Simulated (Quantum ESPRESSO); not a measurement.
# Bands by layer and vacuum level of monolayer CrBr2, part 3 of 6

Wanted: the bands by layer, the work function or ionisation potential, and valence spectra of monolayer CrBr2.

Quantum ESPRESSO 7.5; DFT, PBEsol, plane waves, ultrasoft GBRV pseudopotentials, scalar-relativistic.

So far, gap on the k-mesh (eV): step 2 (the crystal that the slab is cut from) 0.396.

## (4) Self-consistent run

The self-consistent run comes first.

scf.in reads:

```
&control
  calculation = 'scf'
  prefix = 'pes'
  outdir = './tmp'
  pseudo_dir = './pp'
  tprnfor = .true.
/
&system
  ibrav = 0
  nat = 3
  ntyp = 2
  ecutwfc = 40.0
  ecutrho = 200.0
  occupations = 'smearing'
  nbnd = 23
  smearing = 'fd'
  degauss = 0.00367
  nspin = 2
  starting_magnetization(2) = 0.214
/
&electrons
  conv_thr = 1.8e-08
  mixing_beta = 0.3
  electron_maxstep = 120
  mixing_mode = 'local-TF'
/
ATOMIC_SPECIES
Br 79.9040 br_pbesol_v1.4.uspp.F.UPF
Cr 51.9961 cr_pbesol_v1.5.uspp.F.UPF
CELL_PARAMETERS angstrom
 4.168370150 0.000000000 0.000000000
 2.559700230 3.289869460 0.000000000
 0.000000000 0.000000000 18.016079260
ATOMIC_POSITIONS crystal
Br 0.531366710 0.531365790 0.578877550
Cr 0.902949810 0.902950450 0.500000350
Br 0.274530790 0.274531060 0.421122100
K_POINTS automatic
12 12 1 0 0 0
```

On the command line:

```bash
OMP_NUM_THREADS=1 mpirun -n 4 pw.x -nk 4 -in scf.in > scf.out
```

What it wrote:

```text
[banner, memory and clock lines left out]
Program PWSCF v.7.5 starts

          URL

     G-vector sticks info

     bravais-lattice index     =            0
     lattice parameter (alat)  =       7.8771  a.u.
     unit-cell volume          =    1667.2542 (a.u.)^3
     number of atoms/cell      =            3
     number of atomic types    =            2
     number of electrons       =        28.00
     number of Kohn-Sham states=           23
     kinetic-energy cutoff     =      40.0000  Ry
     charge density cutoff     =     200.0000  Ry
     scf convergence threshold =      1.8E-08
     mixing beta               =       0.3000
     number of iterations used =            8  local-TF  mixing
     Exchange-correlation= SLA  PW   PSX  PSC
                           (   1   4  10   8   0   0   0)

     celldm(1)=   7.877078  celldm(2)=   0.000000  celldm(3)=   0.000000
     celldm(4)=   0.000000  celldm(5)=   0.000000  celldm(6)=   0.000000

     crystal axes: (cart. coord. in units of alat)
               a(1) = (   1.000000   0.000000   0.000000 )
               a(2) = (   0.614077   0.789246   0.000000 )
               a(3) = (   0.000000   0.000000   4.322092 )

     reciprocal axes: (cart. coord. in units 2 pi/alat)
               b(1) = (  1.000000 -0.778055  0.000000 )
               b(2) = (  0.000000  1.267032  0.000000 )
               b(3) = (  0.000000  0.000000  0.231369 )

     PseudoPot. # 1 for Br read from file:
     ./pp/br_pbesol_v1.4.uspp.F.UPF
     Pseudo is Ultrasoft + core correction, Zval =  7.0
     Generated by new atomic code, or converted to UPF format
     Using radial grid of  879 points,  6 beta functions with:
                l(1) =   0
                l(2) =   0
                l(3) =   1
                l(4) =   1
                l(5) =   2
                l(6) =   2
     Q(r) pseudized with  8 coefficients,  rinner =    1.200   1.200   1.200
                                                       1.200   1.200

     PseudoPot. # 2 for Cr read from file:
     ./pp/cr_pbesol_v1.5.uspp.F.UPF
     Pseudo is Ultrasoft + core correction, Zval = 14.0
     Generated by new atomic code, or converted to UPF format
     Using radial grid of  857 points,  6 beta functions with:
                l(1) =   0
                l(2) =   0
                l(3) =   1
                l(4) =   1
                l(5) =   2
                l(6) =   2
     Q(r) pseudized with  8 coefficients,  rinner =    0.950   0.950   0.950
                                                       0.950   0.950

     atomic species   valence    mass     pseudopotential
     Br                7.00    79.90400     Br( 1.00)
     Cr               14.00    51.99610     Cr( 1.00)

     Starting magnetic structure
     atomic species   magnetization
     Br              0.000
     Cr              0.214

     No symmetry found

   Cartesian axes

     site n.     atom                  positions (alat units)
         1        Br     tau(   1) = (   0.8576662   0.4193783   2.5019620  )
         2        Cr     tau(   2) = (   1.4574309   0.7126500   2.1610475  )
         3        Br     tau(   3) = (   0.4431140   0.2166725   1.8201285  )

     number of k points=    74  Fermi-Dirac smearing, width (Ry)=  0.0037
                       cart. coord. in units 2pi/alat
        k(    1) = (   0.0000000   0.0000000   0.0000000), wk =   0.0069444
        k(    2) = (   0.0000000   0.1055860   0.0000000), wk =   0.0138889
        k(    3) = (   0.0000000   0.2111720   0.0000000), wk =   0.0138889
        k(    4) = (   0.0000000   0.3167580   0.0000000), wk =   0.0138889
        k(    5) = (   0.0000000   0.4223440   0.0000000), wk =   0.0138889
        k(    6) = (   0.0000000   0.5279300   0.0000000), wk =   0.0138889
        k(    7) = (   0.0000000  -0.6335160   0.0000000), wk =   0.0069444
        k(    8) = (   0.0833333  -0.0648379   0.0000000), wk =   0.0138889
        k(    9) = (   0.0833333   0.0407481   0.0000000), wk =   0.0138889
        k(   10) = (   0.0833333   0.1463341   0.0000000), wk =   0.0138889
        k(   11) = (   0.0833333   0.2519201   0.0000000), wk =   0.0138889
        k(   12) = (   0.0833333   0.3575061   0.0000000), wk =   0.0138889
        k(   13) = (   0.0833333   0.4630921   0.0000000), wk =   0.0138889
        k(   14) = (   0.0833333  -0.6983540   0.0000000), wk =   0.0138889
        k(   15) = (   0.0833333  -0.5927680   0.0000000), wk =   0.0138889
        k(   16) = (   0.0833333  -0.4871820   0.0000000), wk =   0.0138889
[...]
k(   67) = (   0.4166667  -0.4297757   0.0000000), wk =   0.0138889
        k(   68) = (  -0.5000000   0.3890276   0.0000000), wk =   0.0069444
        k(   69) = (  -0.5000000   0.4946136   0.0000000), wk =   0.0138889
        k(   70) = (  -0.5000000   0.6001996   0.0000000), wk =   0.0138889
        k(   71) = (  -0.5000000   0.7057856   0.0000000), wk =   0.0138889
        k(   72) = (  -0.5000000   0.8113717   0.0000000), wk =   0.0138889
        k(   73) = (  -0.5000000   0.9169577   0.0000000), wk =   0.0138889
        k(   74) = (  -0.5000000  -0.2444884   0.0000000), wk =   0.0069444

     Dense  grid:    79697 G-vectors     FFT dimensions: (  36,  36, 160)

     Smooth grid:    56905 G-vectors     FFT dimensions: (  32,  32, 144)

     Check: negative core charge=   -0.000001
     Generating pointlists ...
     new r_m :   0.2483 (alat units)  1.9561 (a.u.) for type    1
     new r_m :   0.2483 (alat units)  1.9561 (a.u.) for type    2

     Initial potential from superposition of free atoms

     starting charge      26.9999, renormalised to      28.0000

     negative rho (up, down):  8.664E-04 5.616E-04
     Starting wfcs are   18 randomized atomic wfcs +    5 random wfcs

     per-process dynamical memory:   156.8 Mb

     Self-consistent Calculation

     iteration #  1     ecut=    40.00 Ry     beta= 0.30
     Davidson diagonalization with overlap
     ethr =  1.00E-02,  avg # of iterations =  8.8

     Threshold (ethr) on eigenvalues was too large:
     Diagonalizing with lowered threshold

     Davidson diagonalization with overlap
     ethr =  4.75E-04,  avg # of iterations =  6.3

     negative rho (up, down):  3.139E-04 1.663E-03

     total energy              =    -256.53290965 Ry
     estimated scf accuracy    <       0.17214050 Ry

     total magnetization       =     4.00 Bohr mag/cell
     absolute magnetization    =     4.07 Bohr mag/cell

     iteration #  2     ecut=    40.00 Ry     beta= 0.30
     Davidson diagonalization with overlap
     ethr =  6.15E-04,  avg # of iterations =  1.3

     negative rho (up, down):  3.925E-04 4.215E-03

     total energy              =    -256.51815911 Ry
     estimated scf accuracy    <       0.09362137 Ry

     total magnetization       =     4.00 Bohr mag/cell
     absolute magnetization    =     4.10 Bohr mag/cell

     iteration #  3     ecut=    40.00 Ry     beta= 0.30
     Davidson diagonalization with overlap
     ethr =  3.34E-04,  avg # of iterations =  2.6

     negative rho (up, down):  1.345E-04 4.182E-03

     total energy              =    -256.52839788 Ry
     estimated scf accuracy    <       0.01827697 Ry

     total magnetization       =     4.00 Bohr mag/cell
     absolute magnetization    =     4.18 Bohr mag/cell

     iteration #  4     ecut=    40.00 Ry     beta= 0.30
     Davidson diagonalization with overlap
     ethr =  6.53E-05,  avg # of iterations = 11.7

     negative rho (up, down):  1.897E-04 4.939E-03

     total energy              =    -256.53234178 Ry
     estimated scf accuracy    <       0.00693049 Ry

     total magnetization       =     4.00 Bohr mag/cell
     absolute magnetization    =     4.18 Bohr mag/cell

     iteration #  5     ecut=    40.00 Ry     beta= 0.30
     Davidson diagonalization with overlap
     ethr =  2.48E-05,  avg # of iterations =  4.8

     negative rho (up, down):  1.904E-04 4.805E-03

     total energy              =    -256.53331663 Ry
     estimated scf accuracy    <       0.00145144 Ry

     total magnetization       =     4.00 Bohr mag/cell
     absolute magnetization    =     4.20 Bohr mag/cell

     iteration #  6     ecut=    40.00 Ry     beta= 0.30
     Davidson diagonalization with overlap
     c_bands:  1 eigenvalues not converged
     c_bands:  1 eigenvalues not converged
     c_bands:  1 eigenvalues not converged
     ethr =  5.18E-06,  avg # of iterations = 11.3

     negative rho (up, down):  1.480E-04 4.707E-03

     total energy              =    -256.53276073 Ry
     estimated scf accuracy    <       0.00332906 Ry

     total magnetization       =     4.00 Bohr mag/cell
     absolute magnetization    =     4.21 Bohr mag/cell

     iteration #  7     ecut=    40.00 Ry     beta= 0.30
     Davidson diagonalization with overlap
     c_bands:  1 eigenvalues not converged
     ethr =  5.18E-06,  avg # of iterations =  6.5

     negative rho (up, down):  3.466E-04 4.747E-03

     total energy              =    -256.53341463 Ry
     estimated scf accuracy    <       0.00036441 Ry

     total magnetization       =     4.00 Bohr mag/cell
     absolute magnetization    =     4.20 Bohr mag/cell

     iteration #  8     ecut=    40.00 Ry     beta= 0.30
     Davidson diagonalization with overlap
     ethr =  1.30E-06,  avg # of iterations =  9.0

     negative rho (up, down):  9.332E-04 4.819E-03

     total energy              =    -256.53330515 Ry
     estimated scf accuracy    <       0.00058890 Ry

     total magnetization       =     4.00 Bohr mag/cell
     absolute magnetization    =     4.20 Bohr mag/cell

     iteration #  9     ecut=    40.00 Ry     beta= 0.30
     Davidson diagonalization with overlap
     ethr =  1.30E-06,  avg # of iterations =  5.7

     negative rho (up, down):  1.626E-03 4.857E-03

     total energy              =    -256.53342109 Ry
     estimated scf accuracy    <       0.00007257 Ry

     total magnetization       =     4.00 Bohr mag/cell
     absolute magnetization    =     4.20 Bohr mag/cell

     iteration # 10     ecut=    40.00 Ry     beta= 0.30
     Davidson diagonalization with overlap
     ethr =  2.59E-07,  avg # of iterations =  6.1

     negative rho (up, down):  1.981E-03 5.098E-03

     total energy              =    -256.53344710 Ry
     estimated scf accuracy    <       0.00005549 Ry

     total magnetization       =     4.00 Bohr mag/cell
     absolute magnetization    =     4.20 Bohr mag/cell

     iteration # 11     ecut=    40.00 Ry     beta= 0.30
     Davidson diagonalization with overlap
     ethr =  1.98E-07,  avg # of iterations =  3.0

     negative rho (up, down):  2.043E-03 4.966E-03

     total energy              =    -256.53344962 Ry
     estimated scf accuracy    <       0.00002148 Ry

     total magnetization       =     4.00 Bohr mag/cell
     absolute magnetization    =     4.20 Bohr mag/cell

     iteration # 12     ecut=    40.00 Ry     beta= 0.30
     Davidson diagonalization with overlap
     ethr =  7.67E-08,  avg # of iterations =  2.2

     negative rho (up, down):  2.053E-03 4.966E-03

     total energy              =    -256.53345497 Ry
     estimated scf accuracy    <       0.00000220 Ry

     total magnetization       =     4.00 Bohr mag/cell
     absolute magnetization    =     4.20 Bohr mag/cell

     iteration # 13     ecut=    40.00 Ry     beta= 0.30
     Davidson diagonalization with overlap
     ethr =  7.85E-09,  avg # of iterations =  4.5

     negative rho (up, down):  2.058E-03 4.953E-03

     total energy              =    -256.53345559 Ry
     estimated scf accuracy    <       0.00000086 Ry

     total magnetization       =     4.00 Bohr mag/cell
     absolute magnetization    =     4.20 Bohr mag/cell

     iteration # 14     ecut=    40.00 Ry     beta= 0.30
     Davidson diagonalization with overlap
     ethr =  3.08E-09,  avg # of iterations =  2.1

     negative rho (up, down):  2.077E-03 4.969E-03

     total energy              =    -256.53345576 Ry
     estimated scf accuracy    <       0.00000024 Ry

     total magnetization       =     4.00 Bohr mag/cell
     absolute magnetization    =     4.20 Bohr mag/cell

     iteration # 15     ecut=    40.00 Ry     beta= 0.30
     Davidson diagonalization with overlap
     ethr =  8.73E-10,  avg # of iterations =  4.0

     negative rho (up, down):  2.092E-03 4.975E-03

     total energy              =    -256.53345592 Ry
     estimated scf accuracy    <       0.00000034 Ry

     total magnetization       =     4.00 Bohr mag/cell
     absolute magnetization    =     4.20 Bohr mag/cell

     iteration # 16     ecut=    40.00 Ry     beta= 0.30
     Davidson diagonalization with overlap
     ethr =  8.73E-10,  avg # of iterations =  2.0

     negative rho (up, down):  2.106E-03 4.977E-03

     Magnetic moment per site  (integrated on atomic sphere of radius R)
     atom   1 (R=0.248)  charge=  4.7488  magn= -0.0166
     atom   2 (R=0.248)  charge= 12.0707  magn=  3.4678
     atom   3 (R=0.248)  charge=  4.7489  magn= -0.0166

     End of self-consistent calculation

     Number of k-points >= 100: set verbosity='high' to print the bands.

     the Fermi energy is    -1.2178 ev

!    total energy              =    -256.53345593 Ry
     estimated scf accuracy    <       0.00000001 Ry
     smearing contrib. (-TS)   =      -0.00002525 Ry
     internal energy E=F+TS    =    -256.53343068 Ry

     The total energy is F=E-TS. E is the sum of the following terms:
     one-electron contribution =    -824.13971812 Ry
     hartree contribution      =     412.93175412 Ry
     xc contribution           =     -61.75157004 Ry
     ewald contribution        =     216.42610336 Ry

     total magnetization       =     4.00 Bohr mag/cell
     absolute magnetization    =     4.20 Bohr mag/cell

     convergence has been achieved in  16 iterations

     negative rho (up, down):  2.106E-03 4.977E-03

     Forces acting on atoms (cartesian axes, Ry/au):

     atom    1 type  1   force =     0.00077015    0.00037743    0.00206333
     atom    2 type  2   force =    -0.00000266   -0.00000173   -0.00000690
     atom    3 type  1   force =    -0.00076750   -0.00037570   -0.00205644

     Total force =     0.003155     Total SCF correction =     0.000163

     XML data file, charge density, pseudopotentials, collected wavefunctions

                                        0.00s GPU  (    3792 calls)
```

Run time: 3.2 min. Hardware: 4 MPI ranks of Arm Neoverse V1, shared host.

Numbers from this step:

```yaml
free_energy: -3490.3155 eV
gap_on_the_k_mesh: 0.5599 eV
```

The cell carries a net spin moment of 4.00 μB and an absolute one of 4.20 μB.

## (5) Planar potential and vacuum level

pp.x writes the bare plus Hartree potential and average.x takes its planar mean, whose flat part in the vacuum is the vacuum level.

pp.in reads:

```
&inputpp
  prefix = 'pes'
  outdir = './tmp'
  filplot = 'v.dat'
  plot_num = 11
/
```

average.in reads:

```
1
v.dat
1.0
400
3
3.779
```

On the command line:

```bash
OMP_NUM_THREADS=1 pp.x -in pp.in > pp.out
OMP_NUM_THREADS=1 average.x < average.in > average.out
```

What it wrote:

```text
[banner, memory and clock lines left out]
Program POST-PROC v.7.5 starts

          URL

     ./tmp/pes.save/

     IMPORTANT: XC functional enforced from input :
     Exchange-correlation= PBESOL
                           (   1   4  10   8   0   0   0)
     Any further DFT definition will be discarded
     Please, verify this is what you really want

     G-vector sticks info

     Check: negative core charge=   -0.000001

     negative rho (up, down):  2.106E-03 4.977E-03

     Calling punch_plot, plot_num =  11
     Writing data to file  v.dat
     Message from routine chdens:
     namelist plot not found or invalid, exiting
```

The job ended after 2.3 s (1 MPI rank).

This step gave:

| Item | Value |
| --- | --- |
| ionisation potential, upper face | 4.951 eV |
| upper vacuum level less the lowest empty level (Kohn–Sham affinity) | 4.391 eV |
| ionisation potential, lower face | 4.951 eV |

From the valence-band maximum. The planar mean, electrostatic potential by z:

| z (Å) | planar mean, electrostatic potential (eV) |
| --- | --- |
| 0.0 | 4.95 |
| 0.5 | 4.95 |
| 1.0 | 4.95 |
| 1.5 | 4.95 |
| 2.0 | 4.95 |
| 2.5 | 4.95 |
| 3.0 | 4.95 |
| 3.5 | 4.95 |
| 4.0 | 4.95 |
| 4.5 | 4.95 |
| 5.0 | 4.94 |
| 5.5 | 4.90 |
| 6.0 | 4.69 |
| 6.5 | 3.65 |
| 7.0 | -0.383 |
| 7.5 | 6.26 |
| 8.0 | -1.12 |
| 8.5 | -4.74 |
| 9.0 | -9.96 |
| 9.5 | -4.92 |
| 10.0 | -1.47 |
| 10.5 | 6.38 |
| 11.0 | -0.437 |
| 11.5 | 3.59 |
| 12.0 | 4.68 |
| 12.5 | 4.89 |
| 13.0 | 4.94 |
| 13.5 | 4.95 |
| 14.0 | 4.95 |
| 14.5 | 4.95 |
| 15.0 | 4.95 |
| 15.5 | 4.95 |
| 16.0 | 4.95 |
| 16.5 | 4.95 |
| 17.0 | 4.95 |
| 17.5 | 4.95 |

[end of part 3 of 6]

[Logs are printed without paths, hosts, clocks, repeated set-up lines and the standing remarks that a program may print on its own settings, such as how far it seeks lower states.]

[Hosts, paths, dates, database ids (printed as entryN), source tags and the programs' standing remarks are cut or masked in the printed files.]

[Maps of the electrostatic potential energy from the unnamed code leave out the sawtooth potential of an applied field or a dipole correction, so their vacuum need not be flat; work functions include it.]
